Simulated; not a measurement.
# ZrSe2 (P-3m1): band gap by G0W0 on HSE06

Wanted: the fundamental gap of ZrSe2 (P-3m1) with a many-body correction, and what it costs.

Calculated with an electronic-structure code; HSE06, then G0W0 on it, plane waves, PAW.

**The experiments to reproduce.**

- Gap 1.2 eV: fundamental indirect gap, quoted from earlier experiment; bulk crystal (quoted in “Stress-Tuned Optical Transitions in Layered 1T-MX2 (M= Hf, Zr, Sn; X= S, Se) Crystals”, 2022, arxiv:2210.12074).

Most raw output is cut from this account.

In doubt: masses and optical values from hybrid runs of this build are listed as unsure (step 3), which bears on the screening that GW takes from such a start.

## (1) Starting point

Symmetry: P-3m1, No. 164, trigonal system. Conventional cell: a = 3.766 Å, b = 3.766 Å, c = 6.150 Å, α = 90.00°, β = 90.00°, γ = 120.00°. Zr has 6 Se at 2.69 Å nearest. Nearest to Se lie 3 Zr at 2.69 Å. Farther neighbours and most contacts between anions are not listed.

Geometry: measured lattice cell, ions relaxed with PBE; the structure entry is the Materials Project's. The runs that relaxed it are not among those shown.

## (2) HSE06 levels on the mesh and at the corners of the zone

HSE06 mixes in a quarter of exact exchange at short range. Exchange couples all pairs of k points, which makes a full band path dear, so levels are read on the mesh and at chosen points.

This step: DFT, HSE06, plane waves, PAW; PAW set soft_1.

File input.yaml:

```yaml
crystal:
  lattice:
    - [3.766, 0.0, 0.0]
    - [-1.883, 3.261452, 0.0]
    - [0.0, 0.0, 6.15]
  atoms:
    - { symbol: Zr, position: [0.0, 0.0, 0.0] }
    - { symbol: Se, position: [0.6666666667, 0.3333333333, 0.7419461872] }
    - { symbol: Se, position: [0.3333333333, 0.6666666667, 0.2580538128] }
kpoints:
  mp_grid: { grid: [6, 6, 2] }
  band_path:
    path:
      - [0.0, 0.0, 0.0]
      - [0.49999998, 3.0e-08, 0.0]
      - [0.33333332, 0.33333337, 0.0]
      - [0.0, 0.0, 0.5]
      - [0.49999998, 3.0e-08, 0.5]
      - [0.33333332, 0.33333337, 0.5]
    npoints: 1
hamiltonian:
  xc: hse06
  pseudopotentials: { kind: paw, paw: { folder: soft_1 } }
scf:
  occupations: { method: fixed }
  n_extra_bands: 5
output:
  eigenvalues: true
```

Launch:

```
> dft run input.yaml --threads 3 --pin off --max-ram 92160MiB --backend cuda --events-out ev --progress --plain --runs-dir out --devices 1 --max-vram 13GiB
```

It took 18 s on 1 × NVIDIA H100 80GB HBM3 (shared by 6 runs) with 3 threads of AMD EPYC 7R13 (Zen 3), shared host; peak memory 1.3 GiB.

This step gave:

```
gap                     : 0.8483 eV
valence top at          : Γ
conduction bottom at    : L
least direct gap        : 1.777 eV
exact-exchange fraction : 0.25
```

The gap is indirect, with the least direct gap 0.93 eV higher.

## (3) One-shot GW

Now the one-shot GW correction: screening in the RPA, then the self-energy of the levels asked for. This step takes PAW set soft_1 files.

This step: G0W0 on HSE06, plane waves, PAW; PAW set soft_1.

input.yaml, the sections that differ from step 2:

```yaml
kpoints:
  mp_grid: { grid: [6, 6, 4] }
scf:
  occupations: { method: fixed }
gw:
  n_empty_bands: 225
  ecut_chi: 120
  qp_bands: [v2, c2]
  qp_kpoints: band_edges
  screening: { model: contour_deformation }
# crystal, hamiltonian: as in step 2
# output: removed
```

Wall time 97 s (1 × NVIDIA H100 80GB HBM3 (shared by 6 runs) with 3 threads); peak memory 1.9 GiB.

This step gave:

```yaml
bands_summed: 247
rpa_eps_infinity_on_this_mesh_eigenvalues: 5.753, 12.28, 12.28
plane_waves_in_the_screening_matrix: 233
q_points_in_the_mesh: 144
g0w0_gap_on_the_mesh: 1.074 eV
k_of_the_valence_top: 0, 0, 0
k_of_the_conduction_bottom: 0, -0.5, -0.5
starting_gap_on_the_mesh: 0.8447 eV
z_at_the_valence_top: 0.7741
z_at_the_conduction_bottom: 0.7704
least_direct_g0w0_gap_on_the_computed_points: 2.031 eV
```

The gap on the mesh goes from 0.84 eV to 1.07 eV, a correction of +0.23 eV. Between the two edge states, bare exchange in place of the xc potential would open the gap by 5.68 eV, and correlation takes back 5.45 eV.

Limits: finite bands, cutoff and mesh; no spin-orbit coupling; coarse k mesh. v1 is the top filled band, c1 the lowest empty one. The levels before and after the correction (eV, zero at the valence-band top of each column):

```csv
,conduction bottom,valence top
HSE06,0.84,0.00
G0W0,1.07,0.00
```

```csv
,level,occupation,energy (eV)
HSE06,Γ v2,2,-0.038
HSE06,Γ v1,2,0.000
HSE06,Γ c1-c2,0,1.777
HSE06,(0 -0.5 -0.5) v2,2,-1.158
HSE06,(0 -0.5 -0.5) v1,2,-1.152
HSE06,(0 -0.5 -0.5) c1,0,0.845
HSE06,(0 -0.5 -0.5) c2,0,3.488
G0W0,Γ v2,2,-0.043
G0W0,Γ v1,2,0.000
G0W0,Γ c1-c2,0,2.031
G0W0,(0 -0.5 -0.5) v2,2,-1.157
G0W0,(0 -0.5 -0.5) v1,2,-1.139
G0W0,(0 -0.5 -0.5) c1,0,1.074
G0W0,(0 -0.5 -0.5) c2,0,3.696
```

Mean over the mesh in bins of 0.25 1/Å. The static inverse dielectric function, diagonal by length of q+G:

```csv
length of q+G (Å⁻¹),"static inverse dielectric function, diagonal"
0.30,0.156
0.54,0.203
0.78,0.266
0.99,0.331
1.23,0.407
1.49,0.485
1.75,0.561
2.01,0.630
2.27,0.687
2.51,0.733
2.76,0.771
3.01,0.804
3.25,0.831
3.50,0.857
3.75,0.880
4.00,0.900
4.25,0.918
4.50,0.933
4.75,0.946
5.00,0.956
5.25,0.965
5.49,0.972
```

The parts of the quasiparticle energy at the two band edges (eV; QP = start + Σx + Σc − Vxc):

```csv
run,edge,start,Σx,Σc,Vxc,Z,QP
G0W0,valence top,8.41,-17.47,1.27,-16.04,0.77,8.25
G0W0,conduction bottom,9.26,-9.44,-4.17,-13.68,0.77,9.32
```

For a hybrid start, Vxc holds its share of exact exchange.

## (4) Results

```
HSE06 gap            : 0.85 eV, indirect
G0W0 gap on the mesh : 1.07 eV, from k = Γ to k = (0.000, -0.500, -0.500)
GW settings          : 6×6×4 mesh, 225 empty bands, screening to 120 eV, PAW set soft_1 files
known limits         : not at the basis limit; no spin-orbit coupling; coarse k mesh
```

The correction moves the gap on the mesh from 0.84 eV to 1.07 eV (+0.23 eV): the valence edge shifts by −0.17 eV and the conduction edge by +0.06 eV on the run's own scale. Z is 0.77 and 0.77 at the edges, as usual for well-defined quasiparticles. The GW step took 97 s, about 5.4 times the 18 s of the HSE06 step. Bands and cutoff are finite, so the gap is not at the basis limit. The miss can reach some tenths of an eV and take either sign; the mesh is an error of its own. Against experiment, by G0W0@HSE06: the gap of 1.07 eV lies −0.13 eV from the measured 1.2 eV (indirect, quoted 2022). The calculation has static nuclei and no excitons; a measured gap holds zero-point and thermal motion, which mostly lowers it. The 6×6×4 mesh is coarse for this cell (its supercell is 23 Å along the shortest edge). The RPA ε∞ on it, from the HSE06 start, is 5.75 and 12.28; such meshes misread the long-range screening, most where the gap is narrow. The many-body steps are scalar-relativistic: spin-orbit coupling is not in them.

[Paths, hosts, dates, memory and timing lines, banners, echoed tables and standing remarks are left out of the program output.]

[Logs are printed without paths, hosts, clocks, repeated set-up lines and the standing remarks that a program may print on its own settings, such as how far it seeks lower states.]

[Runs of the session that timed out or met a known fault of the program may be left out.]

[Cells called generated may have been cut or substituted from an entry of the Crystallography Open Database or the Materials Project.]

[Hosts, paths, dates, database ids (printed as entryN), source tags and the programs' standing remarks are cut or masked in the printed files.]
